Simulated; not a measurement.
## V_O (site 1) (−1) in a 56-atom cell of NbPO5 (P4/nmm)

How does the lattice of NbPO5 (P4/nmm) respond to V_O (site 1) at charge −1, and which states lie at the filling edge? The model is a cell of 56 host atoms with 1 O taken out.

Main program and level: unnamed code; plane-wave PAW DFT, PBEsol; relaxation and single points of a defect supercell at fixed charge in a uniform background.

## (1) Starting point

The cell holds 55 atoms: 8 Nb, 8 P and 39 O. Its edges and angles: a = 9.119 Å, b = 9.119 Å, c = 8.146 Å, α = 90.0°, β = 90.0°, γ = 90.0°. It derives from NbPO5 (space group P4/nmm). Nearest the centre at fractional (0.598, 0.402, 0.642): P34 at 1.54 Å, Nb30 at 1.98 Å, O37 at 2.50 Å, O40 at 2.50 Å, O54 at 2.52 Å, O53 at 2.78 Å, O51 at 2.78 Å, O16 at 2.82 Å. The cell carries charge −1.

Structure file:

```xyz
55
Lattice="6.4483 6.4483 0.0000 -6.4483 6.4483 0.0000 0.0000 0.0000 8.1461" Properties=species:S:1:pos:R:3 pbc="T T T"
Nb   -3.2242    6.4483    0.9018
Nb    3.2242    6.4483    0.9018
Nb    0.0000    3.2242    3.1712
Nb    0.0000    9.6725    3.1712
P     0.0000    0.0000    2.0365
P     0.0000    6.4483    2.0365
P    -3.2242    3.2242    2.0365
P     3.2242    3.2242    2.0365
O     0.0000    5.1904    2.9175
O     0.0000   11.6387    2.9175
O     0.0000    1.2580    2.9175
O     0.0000    7.7063    2.9175
O     0.0000    3.2242    0.8671
O     0.0000    9.6725    0.8671
O    -3.2242    6.4483    3.2059
O     3.2242    6.4483    3.2059
O    -1.9662    3.2242    2.9175
O    -1.9662    9.6725    2.9175
O     1.9662    3.2242    2.9175
O     1.9662    9.6725    2.9175
O    -5.1904    6.4483    1.1555
O     1.2580    6.4483    1.1555
O    -3.2242    8.4145    1.1555
O     3.2242    8.4145    1.1555
O    -3.2242    4.4821    1.1555
O     3.2242    4.4821    1.1555
O    -1.2580    6.4483    1.1555
O     5.1904    6.4483    1.1555
Nb   -3.2242    6.4483    4.9749
Nb    3.2242    6.4483    4.9749
Nb    0.0000    3.2242    7.2442
Nb    0.0000    9.6725    7.2442
P     0.0000    0.0000    6.1096
P     0.0000    6.4483    6.1096
P    -3.2242    3.2242    6.1096
P     3.2242    3.2242    6.1096
O     0.0000    5.1904    6.9906
O     0.0000   11.6387    6.9906
O     0.0000    1.2580    6.9906
O     0.0000    7.7063    6.9906
O     0.0000    3.2242    4.9402
O     0.0000    9.6725    4.9402
O    -3.2242    6.4483    7.2789
O     3.2242    6.4483    7.2789
O    -1.9662    3.2242    6.9906
O    -1.9662    9.6725    6.9906
O     1.9662    3.2242    6.9906
O     1.9662    9.6725    6.9906
O    -5.1904    6.4483    5.2285
O    -3.2242    8.4145    5.2285
O     3.2242    8.4145    5.2285
O    -3.2242    4.4821    5.2285
O     3.2242    4.4821    5.2285
O    -1.2580    6.4483    5.2285
O     5.1904    6.4483    5.2285
```

Known beforehand: the electronic dielectric constant, (4.22, 4.22, 4.06), and the static one, (14.19, 14.19, 7.81), computed on the host (DFPT, PBEsol).

The cell's shortest repeat is 8.1 Å.

The run is spin-polarised, with the moment locked to 1 μB.

## (2) Relaxation, PBEsol

Random displacements of about 0.05 Å break the site symmetry at the start, so that the relaxation can reach a distorted minimum if there is one. Forces are taken at the zone centre alone. The cell holds 1 electron more than the neutral one, with a uniform background that keeps it neutral on the whole. The electron count is odd, so at least one spin is unpaired; this run locks the moment at 1 μB.

A first try with fixed occupations did not converge (80 cycles in all, 38 s). This run has a Fermi–Dirac width of 0.01 eV.

qm1_M1.relax_smeared/input.yaml reads:

```yaml
crystal:
  lattice:
    - [6.44834413, 6.44834413, 0.0]
    - [-6.44834413, 6.44834413, 0.0]
    - [0.0, 0.0, 4.0730385]
  atoms:
    - { symbol: Nb, position: [0.25, 0.75, 0.22141406] }
    - { symbol: Nb, position: [0.75, 0.25, 0.22141406] }
    - { symbol: Nb, position: [0.25, 0.25, 0.77858594] }
    - { symbol: Nb, position: [0.75, 0.75, 0.77858594] }
    - { symbol: P, position: [0.0, 0.0, 0.5] }
    - { symbol: P, position: [0.5, 0.5, 0.5] }
    - { symbol: P, position: [0.0, 0.5, 0.5] }
    - { symbol: P, position: [0.5, 0.0, 0.5] }
    - { symbol: O, position: [0.40245817, 0.40245817, 0.7163047] }
    - { symbol: O, position: [0.90245817, 0.90245817, 0.7163047] }
    - { symbol: O, position: [0.09754183, 0.09754183, 0.7163047] }
    - { symbol: O, position: [0.59754183, 0.59754183, 0.7163047] }
    - { symbol: O, position: [0.25, 0.25, 0.21289873] }
    - { symbol: O, position: [0.75, 0.75, 0.21289873] }
    - { symbol: O, position: [0.25, 0.75, 0.78710127] }
    - { symbol: O, position: [0.75, 0.25, 0.78710127] }
    - { symbol: O, position: [0.09754183, 0.40245817, 0.7163047] }
    - { symbol: O, position: [0.59754183, 0.90245817, 0.7163047] }
    - { symbol: O, position: [0.40245817, 0.09754183, 0.7163047] }
    - { symbol: O, position: [0.90245817, 0.59754183, 0.7163047] }
    - { symbol: O, position: [0.09754183, 0.90245817, 0.2836953] }
    - { symbol: O, position: [0.59754183, 0.40245817, 0.2836953] }
    - { symbol: O, position: [0.40245817, 0.90245817, 0.2836953] }
    - { symbol: O, position: [0.90245817, 0.40245817, 0.2836953] }
    - { symbol: O, position: [0.09754183, 0.59754183, 0.2836953] }
    - { symbol: O, position: [0.59754183, 0.09754183, 0.2836953] }
    - { symbol: O, position: [0.40245817, 0.59754183, 0.2836953] }
    - { symbol: O, position: [0.90245817, 0.09754183, 0.2836953] }
  supercell: [1, 1, 2]
  defects: [{ vacancy: 49 }]
total_charge: -1
basis:
  ecutwfc: 420
  xc_grid: 2
hamiltonian:
  xc: pbesol
kpoints:
  mp_grid: { grid: [1, 1, 1] }
magnetization:
  spin_polarized: true
  initial_magnetization: 1
  spin_locking: { lock_magnetization: hard }
scf:
  occupations: { method: fermi_dirac, width: 0.01 }
  max_iter: 80
output:
  forces: true
  charged_corrections: { epsilon: [4.22, 4.22, 4.06], static_epsilon: [14.19, 14.19, 7.81] }
relax:
  f_tol: 0.02
  max_steps: 80
  random_displacement: { amplitude: 0.05, seed: 8119 }
checkpoint:
  write: "../qm1_M1.relax_smeared.run"
  compress: false
  write_wavefunctions: true
  write_every: 100000
```

The run is started by

```
$ dft run input.yaml --threads 4 --pin off --max-ram 6594MiB --backend cpu --events-out ev --progress --plain --runs-dir out
```

Numbers of over 12 decimals in the logs are rounded to 6 here.

Output:

```text
[... repeated set-up lines and file paths are left out, and long positions are rounded to six places ...]
Engine: dft, aarch64-unknown-linux-gnu
Pseudopotentials: kind: paw
Pseudopotential: Nb, paw, valence charge 13, recommended cutoff 420 eV (normal), Nb.paw
Pseudopotential: P, paw, valence charge 5, recommended cutoff 420 eV (normal), P.paw
Pseudopotential: O, paw, valence charge 6, recommended cutoff 420 eV (normal), O.paw
Functional definition: PBEsol
  exchange = pbesol_x
  correlation = pbesol_c
Crystal: 55 atoms, lattice volume = 677.446 Å³
Basis set: ecut = 420 eV, 13311 PW (Γ), exchange–correlation on 128×128×120 points (8 copies of the dense FFT grid, shifted against one another)
Bands: 245, of which v1, the nominal top of the filled ones, is band 190 counted from 1 (189 counted from 0)
Symmetry: 1 space group operations
k-points: 1
Non-local potential: Nb, projectors of the file, l = 0: 3, l = 1: 2, l = 2: 2, l = 3: 1
Non-local potential: P, projectors of the file, l = 0: 2, l = 1: 2, l = 2: 2
Non-local potential: O, projectors of the file, l = 0: 2, l = 1: 2, l = 2: 1
PAW form: soft (Blöchl's): semilocal exchange-correlation on the pseudo side does not see the compensation charge
PAW frozen core: Nb, regenerated for the run's functional, and the local potential with it (the file was generated under x = pbe(κ = 0.804, μ = 0.219515), c = pbe(β = 0.066725))
PAW frozen core: P, regenerated for the run's functional, and the local potential with it (the file was generated under x = pbe(κ = 0.804, μ = 0.219515), c = pbe(β = 0.066725))
PAW frozen core: O, regenerated for the run's functional, and the local potential with it (the file was generated under x = pbe(κ = 0.804, μ = 0.219515), c = pbe(β = 0.066725))
PAW one-centre angular grid: Nb, 590 points (default); XC on 64 Gauss nodes
PAW one-centre angular grid: P, 110 points (default); XC on 64 Gauss nodes
PAW one-centre angular grid: O, 110 points (default); XC on 64 Gauss nodes
Initial density: superposition of atomic densities (chi_scale 0.1, normalization cell, long waves kept (reshape's long-wave potential 0.18 eV rms))
Starting moments: Σ|m| = 1 μB on 55 of 55 sites
Initial wavefunctions: pseudopotential atomic-orbital guess
Functional: x = pbesol(κ = 0.804, μ = 0.123457), c = pbesol(β = 0.046)
SCF iter   1: F=—  HF=-63625.207622 eV  |F-HF|=—  |Δ(HF+E_count)|=         —  Δρ=3.64e-2 (↑3.64e-2 ↓3.57e-2)  dr2=5.78e1  dr2_m=6.29e-2  M=1.000 μB ∫|m|=1.049 μB  β_m=0.30  ethr=3.10e-3  ⟨swp⟩=8.0  Hψ=2216  notcnv=0  defer=2
preconditioner: auto → Resta (q_TF=auto, 2.477 Å⁻¹)  ε∞=5.0  [insulator: Δε(μ)=0.044 eV  Ē_g=12.699 eV  σ=0.010 eV  W_gap=0.80  n_scr=162 (ndim 8)  ℏωp=25.3 eV  f_vac=0.003  D(μ)=20.13/eV (n_scr^D=154)  ε∞_Penn≈5.0]
spin=Collinear: Resta preconditioning applied to the charge; magnetization (m = ρ↑ − ρ↓) channel mixes plain (no charge-response kernel on spin).
SCF iter   2: F=—  HF=-63687.286712 eV  |F-HF|=—  |Δ(HF+E_count)|=    6.21e1  Δρ=2.54e-2 (↑2.52e-2 ↓2.54e-2)  dr2=1.98e1  dr2_m=3.53e-2  M=1.000 μB ∫|m|=1.045 μB  β_m=0.51  ethr=3.10e-3  ⟨swp⟩=3.0  Hψ=831  notcnv=0  defer=85
SCF iter   3: F=—  HF=-63771.765711 eV  |F-HF|=—  |Δ(HF+E_count)|=    8.45e1  Δρ=1.21e-2 (↑1.14e-2 ↓1.21e-2)  dr2=3.46e0  dr2_m=5.67e-3  M=1.000 μB ∫|m|=1.052 μB  β_m=0.76  ethr=3.10e-3  ⟨swp⟩=3.0  Hψ=877  notcnv=0  defer=85
SCF iter   4: F=—  HF=-63781.008398 eV  |F-HF|=—  |Δ(HF+E_count)|=    9.24e0  Δρ=5.38e-3 (↑4.96e-3 ↓5.38e-3)  dr2=8.62e-1  dr2_m=2.49e-3  M=1.000 μB ∫|m|=1.069 μB  β_m=0.77  ethr=9.13e-4  ⟨swp⟩=3.5  Hψ=821  notcnv=0  defer=86
SCF iter   5: F=—  HF=-63781.390152 eV  |F-HF|=—  |Δ(HF+E_count)|=   3.82e-1  Δρ=1.34e-3 (↑1.34e-3 ↓1.10e-3)  dr2=2.85e-2  dr2_m=1.19e-3  M=1.000 μB ∫|m|=1.120 μB  β_m=0.79  ethr=2.27e-4  ⟨swp⟩=3.0  Hψ=885  notcnv=0  defer=92
SCF iter   6: F=—  HF=-63781.417410 eV  |F-HF|=—  |Δ(HF+E_count)|=         —  Δρ=9.03e-4 (↑9.03e-4 ↓4.11e-4)  dr2=1.16e-2  dr2_m=1.45e-3  M=1.000 μB ∫|m|=1.164 μB  β_m=0.79  ethr=7.53e-6  ⟨swp⟩=3.0  Hψ=873  notcnv=0  defer=92
SCF iter   7: F=—  HF=-63781.419425 eV  |F-HF|=—  |Δ(HF+E_count)|=   2.01e-3  Δρ=3.31e-4 (↑3.31e-4 ↓2.16e-4)  dr2=1.72e-3  dr2_m=1.23e-4  M=1.000 μB ∫|m|=1.173 μB  β_m=0.77  ethr=3.06e-6  ⟨swp⟩=2.5  Hψ=875  notcnv=0  defer=92
SCF iter   8: F=—  HF=-63781.420287 eV  |F-HF|=—  |Δ(HF+E_count)|=   8.62e-4  Δρ=1.21e-4 (↑1.21e-4 ↓9.20e-5)  dr2=3.49e-4  dr2_m=1.60e-5  M=1.000 μB ∫|m|=1.177 μB  β_m=0.89  ethr=4.54e-7  ⟨swp⟩=2.0  Hψ=871  notcnv=0  defer=92
SCF iter   9: F=—  HF=-63781.420519 eV  |F-HF|=—  |Δ(HF+E_count)|=   2.32e-4  Δρ=7.22e-5 (↑7.22e-5 ↓5.86e-5)  dr2=9.48e-5  dr2_m=3.49e-6  M=1.000 μB ∫|m|=1.180 μB  β_m=0.80  ethr=9.21e-8  ⟨swp⟩=2.5  Hψ=873  notcnv=0  defer=92
SCF iter  10: F=—  HF=-63781.420547 eV  |F-HF|=—  |Δ(HF+E_count)|=   2.78e-5  Δρ=2.42e-5 (↑2.42e-5 ↓1.63e-5)  dr2=1.18e-5  dr2_m=4.62e-7  M=1.000 μB ∫|m|=1.181 μB  β_m=0.90  ethr=2.50e-8  ⟨swp⟩=3.0  Hψ=848  notcnv=0  defer=92
SCF iter  11: F=—  HF=-63781.420556 eV  |F-HF|=—  |Δ(HF+E_count)|=   9.11e-6  Δρ=8.56e-6 (↑8.56e-6 ↓7.02e-6)  dr2=1.37e-6  dr2_m=4.46e-8  M=1.000 μB ∫|m|=1.181 μB  β_m=0.89  ethr=3.10e-9  ⟨swp⟩=3.0  Hψ=937  notcnv=0  defer=92
SCF iter  12: F=—  HF=-63781.420557 eV  |F-HF|=—  |Δ(HF+E_count)|=   8.13e-7  Δρ=3.90e-6 (↑3.90e-6 ↓2.72e-6)  dr2=3.01e-7  dr2_m=1.26e-8  M=1.000 μB ∫|m|=1.181 μB  β_m=0.91  ethr=3.61e-10  ⟨swp⟩=2.0  Hψ=861  notcnv=0  defer=92
SCF iter  13: F=-63781.420557 eV  HF=-63781.420557 eV  |F-HF|=2.00e-7  |Δ(HF+E_count)|=   1.50e-7  Δρ=3.26e-6 (↑3.26e-6 ↓2.18e-6)  dr2=2.48e-7  dr2_m=9.10e-9  M=1.000 μB ∫|m|=1.181 μB  ethr=7.93e-11  ⟨swp⟩=2.0  Hψ=1307  notcnv=0
SCF 1 converged in 13 iterations: F = -63781.420557 eV  dr2 = 2.48e-7
  greatest PAW one-centre occupation: 0.998 electrons in one spin orbital (limit 2), on the Nb atom at site 31 (counted from 0), in its partial waves of l = 0
relax step   1: F+E_penalty+E_count = -63781.42055669 eV  Δ(F+E_penalty+E_count) = +0.000e0 eV  max|allowed force component| = 6.339e0 eV/Å  Δτ_max = 0.0000 Å  (13 SCF iters, dr2 threshold 1.00e-5 eV, accepted)
[... the SCF cycles and remarks between the steps are left out from here to the last step ...]
relax step   2: F+E_penalty+E_count = -63783.16997576 eV  Δ(F+E_penalty+E_count) = -1.749e0 eV  max|allowed force component| = 3.444e0 eV/Å  Δτ_max = 0.1869 Å  (8 SCF iters, dr2 threshold 1.00e-4 eV, accepted)
relax step   3: F+E_penalty+E_count = -63783.88651947 eV  Δ(F+E_penalty+E_count) = -7.165e-1 eV  max|allowed force component| = 8.719e-1 eV/Å  Δτ_max = 0.1944 Å  (8 SCF iters, dr2 threshold 1.00e-4 eV, accepted)
[...]
SCF iter   2: F=—  HF=-63784.103066 eV  |F-HF|=—  |Δ(HF+E_count)|=   1.62e-3  Δρ=2.04e-4 (↑2.04e-4 ↓2.03e-4)  dr2=4.70e-4  dr2_m=3.88e-6  M=1.000 μB ∫|m|=1.171 μB  β_m=0.65  ethr=6.98e-7  ⟨swp⟩=2.0  Hψ=819  notcnv=0  defer=95
SCF iter   3: F=—  HF=-63784.103034 eV  |F-HF|=—  |Δ(HF+E_count)|=   3.18e-5  Δρ=3.90e-5 (↑3.90e-5 ↓3.81e-5)  dr2=2.87e-5  dr2_m=1.79e-7  M=1.000 μB ∫|m|=1.171 μB  β_m=0.65  ethr=1.24e-7  ⟨swp⟩=2.0  Hψ=799  notcnv=0  defer=95
SCF iter   4: F=—  HF=-63784.103036 eV  |F-HF|=—  |Δ(HF+E_count)|=   1.50e-6  Δρ=1.46e-5 (↑1.46e-5 ↓1.30e-5)  dr2=4.35e-6  dr2_m=6.75e-8  M=1.000 μB ∫|m|=1.171 μB  β_m=0.81  ethr=7.58e-9  ⟨swp⟩=3.0  Hψ=813  notcnv=0  defer=95
SCF iter   5: F=—  HF=-63784.103038 eV  |F-HF|=—  |Δ(HF+E_count)|=   1.99e-6  Δρ=4.27e-6 (↑4.27e-6 ↓4.10e-6)  dr2=4.85e-7  dr2_m=2.51e-9  M=1.000 μB ∫|m|=1.171 μB  β_m=0.88  ethr=1.15e-9  ⟨swp⟩=3.0  Hψ=903  notcnv=0  defer=95
SCF iter   6: F=—  HF=-63784.103038 eV  |F-HF|=—  |Δ(HF+E_count)|=   1.04e-7  Δρ=2.68e-6 (↑2.68e-6 ↓1.47e-6)  dr2=7.91e-8  dr2_m=1.10e-8  M=1.000 μB ∫|m|=1.171 μB  β_m=0.93  ethr=1.28e-10  ⟨swp⟩=3.0  Hψ=804  notcnv=0  defer=95
SCF iter   7: F=—  HF=-63784.103038 eV  |F-HF|=—  |Δ(HF+E_count)|=   7.70e-8  Δρ=1.83e-6 (↑1.83e-6 ↓7.52e-7)  dr2=5.53e-8  dr2_m=4.78e-9  M=1.000 μB ∫|m|=1.171 μB  β_m=0.96  ethr=2.09e-11  ⟨swp⟩=3.0  Hψ=912  notcnv=0  defer=95
SCF iter   8: F=—  HF=-63784.103038 eV  |F-HF|=—  |Δ(HF+E_count)|=   2.23e-8  Δρ=6.44e-7 (↑6.44e-7 ↓5.11e-7)  dr2=1.28e-8  dr2_m=1.73e-10  M=1.000 μB ∫|m|=1.171 μB  β_m=0.98  ethr=1.46e-11  ⟨swp⟩=2.0  Hψ=855  notcnv=0  defer=95
SCF iter   9: F=—  HF=-63784.103038 eV  |F-HF|=—  |Δ(HF+E_count)|=  1.38e-10  Δρ=3.90e-7 (↑3.90e-7 ↓1.98e-7)  dr2=1.80e-9  dr2_m=2.32e-10  M=1.000 μB ∫|m|=1.171 μB  β_m=0.98  ethr=3.38e-12  ⟨swp⟩=3.0  Hψ=928  notcnv=0  defer=95
iter 10 did not close the SCF: its close was put off for a magnetic moment that had not settled (scf_convergence_deferred on its scf_iter line)
SCF iter  10: F=-63784.103038 eV  HF=-63784.103038 eV  |F-HF|=4.57e-8  |Δ(HF+E_count)|=   3.49e-9  Δρ=1.64e-6 (↑1.64e-6 ↓1.67e-7)  dr2=5.29e-8  dr2_m=3.88e-9  M=1.000 μB ∫|m|=1.171 μB  β_m=0.95  ethr=1.00e-12  ⟨swp⟩=1.5  Hψ=1354  notcnv=0
SCF iter  11: F=-63784.103038 eV  HF=-63784.103038 eV  |F-HF|=2.60e-9  |Δ(HF+E_count)|=   1.80e-9  Δρ=3.87e-7 (↑3.87e-7 ↓5.90e-8)  dr2=3.03e-9  dr2_m=2.11e-10  M=1.000 μB ∫|m|=1.171 μB  ethr=1.00e-12  ⟨swp⟩=1.0  Hψ=1083  notcnv=0
SCF 14 converged in 11 iterations: F = -63784.103038 eV  dr2 = 3.03e-9
relax step  14: F+E_penalty+E_count = -63784.10303787 eV  Δ(F+E_penalty+E_count) = -3.851e-4 eV  max|allowed force component| = 1.047e-2 eV/Å  Δτ_max = 0.0086 Å  (11 SCF iters, accepted)
NSCF: frozen V_eff on 1 k-points
the band table was solved once a step of the walk had ended and its energy, with any forces and stress, was formed, with the checks that follow a solve (2122 applications of the Hamiltonian). They found nothing against the state; [...]
SCF converged after 11 iterations
Stability checked in part: among states of this total moment the steps that led to this state did not find it unstable. No probe was made; neither looks for a lower state of another moment (fixed_total_moment; see scf.lower_state_search)
Magnetization: 1.0000 μB (190.0000 up, 189.0000 down)
Absolute magnetization: 1.1738 μB (∫|ρ↑−ρ↓|, with the PAW one-centre terms)
Spin contamination: 0.0026 ħ² per cell (⟨S²⟩ above its minimum at these occupations)
Per-site moments (μB) at R_I (Å): [(0.068405, 0.727372), (0.108550, 0.736523), (0.00888513, 0.723476), [... 52 left out ...]
Free energy (F): -63784.103038 eV
Harris-Foulkes:  -63784.103038 eV  (|F-HF|=2.60e-9)
Internal energy: -63784.099015 eV  (E = F + TS)
E sigma→0 (E₀):  -63784.101026 eV
Entropy (-TS):   -0.004023 eV (-0.073 meV/atom)
Fermi energy:    8.748493 (↑ 8.748847, ↓ 7.437015) eV
--- Per-component energies (eV) ---
  E_band       = -2411.180209
  E_kinetic    = 10649.452678
  E_local      = -25658.338395  (includes V_loc(G=0)·N_el)
  E_nonlocal   = 3072.408618
  E_hartree    = 8849.169695
  E_xc         = -4734.570028
  E_vxc        = -5842.152391  (∫ρ·V_xc dr)
  E_paw        = -34522.681519  (= ΣΔE_a)
  E_vpaw       = -2330.987045  (= ΣTr[D̂ρ^β])
  E_aug_tail   = 0.096703  (compensation charges beyond the density's cutoff)
  E_ewald      = -21442.891434
  E_core_change = 3.254668  (= ΣΔE_core)
  E_smearing   = -0.004023  (= −TS)
  E_closure    = 0.000000  (closes the sum)
  E_deformation_potential = -14.126308  (in the stress; not in F)
  Σ components = -63784.103038   (vs F -63784.103038, Δ=0.00e0)
--- Forces (eV/Å), atoms counted from 1 ---
  atom   1  Nb     0.00298043     0.00153164    -0.00422340
  atom   2  Nb    -0.00327057    -0.00033343    -0.00262919
  [... 9 atoms left out ...]
  atom  12  O     -0.00003579    -0.00113399     0.00150784
  [... 3 atoms left out ...]
  atom  16  O     -0.00051206     0.00045818    -0.00194471
  [... 13 atoms left out ...]
  atom  30  Nb    -0.00144381    -0.00038258     0.00741243
  [... 3 atoms left out ...]
  atom  34  P      0.00685134    -0.00006005    -0.01046654
  [... 2 atoms left out ...]
  atom  37  O     -0.00065520    -0.00242690     0.00286516
  [... 2 atoms left out ...]
  atom  40  O     -0.00068847     0.00007535     0.00315432
  [... 3 atoms left out ...]
  atom  44  O      0.00528020    -0.00020774    -0.00111021
  [... 6 atoms left out ...]
  atom  51  O     -0.00526826    -0.00188598     0.00132693
  [... 1 atom left out ...]
  atom  53  O     -0.00474464     0.00167470     0.00159793
  atom  54  O     -0.00300549    -0.00025238    -0.00107676
  [... 1 atom left out ...]
  max |Σ_I F_I| component: 3.91e-6 eV/Å
--- Charged-cell corrections in eV (Makov–Payne, q = -1.000 e, ε = [14.190, 14.190, 7.810]) ---
  F (periodic)     = -63784.103038  (uncorrected; the corrections below are reported, never added to it)
  E_corr1          = +0.197623  (monopole, q²α_M/2ε̄L, of the cell on which ε is isotropic)
  F Makov-Payne    = -63783.905415  (F + E_corr1; no measured alignment; for a localised charge, not one spread in a band: unchecked)
  no potential alignment in this run, which stands beside a crystal: run the host's input off dft write-host-input, and read the two finished runs by dft place-levels (neither reads a slab, a wire or a sheet, whose cell leaves a vacuum)
--- Band table (eV) ---
  k-point 0 ↑: bands = ["-49.0814", "-49.0814", "-48.9908", "-48.9904", [... 237 left out ...] "15.6264", "15.6453", "15.7289", "15.7649"]
  k-point 0 ↓: bands = ["-49.0672", "-49.0672", "-48.9873", "-48.9869", [... 237 left out ...] "15.6474", "15.6723", "15.7457", "15.7873"]
--- Relaxed structure (14 steps of the walk, 11 accepted, 0 SCFs on fresh bases) ---
  F+E_penalty+E_count = -63784.10303787 eV   max|allowed force component| = 1.047e-2 eV/Å
  atoms:
    - { symbol: Nb, position: [0.249800, 0.749401, 0.108448] }
    - { symbol: Nb, position: [0.747078, 0.252129, 0.108747] }
    [... 9 atoms left out ...]
    - { symbol: O, position: [0.598068, 0.595495, 0.360728] }
    [... 3 atoms left out ...]
    - { symbol: O, position: [0.720121, 0.279159, 0.408603] }
    [... 13 atoms left out ...]
    - { symbol: Nb, position: [0.751060, 0.248255, 0.620446] }
    [... 3 atoms left out ...]
    - { symbol: P, position: [0.520105, 0.479215, 0.727218] }
    [... 2 atoms left out ...]
    - { symbol: O, position: [0.409677, 0.391545, 0.844364] }
    [... 2 atoms left out ...]
    - { symbol: O, position: [0.607975, 0.589484, 0.844374] }
    [... 3 atoms left out ...]
    - { symbol: O, position: [0.730217, 0.268976, 0.891190] }
    [... 6 atoms left out ...]
    - { symbol: O, position: [0.900102, 0.406170, 0.647836] }
    [... 1 atom left out ...]
    - { symbol: O, position: [0.593342, 0.099000, 0.647739] }
    - { symbol: O, position: [0.409279, 0.590243, 0.638485] }
    [... 1 atom left out ...]
```

Wall time 2.5 min (4 threads of Arm Neoverse V2, shared host); peak memory 1.3 GiB.

(Part 1 of 2 ends here.)

[Logs are printed without paths, hosts, clocks, repeated set-up lines and the standing remarks that a program may print on its own settings, such as how far it seeks lower states.]

[Hosts, paths, dates, database ids (printed as entryN), source tags and the programs' standing remarks are cut or masked in the printed files.]

[A defect's name tells the site on which it was built; relaxed atoms can leave that site.]

[For some hosts the program warned that the k-mesh of the response run may be too coarse for force constants and the static dielectric constant; such warnings are not shown here.]
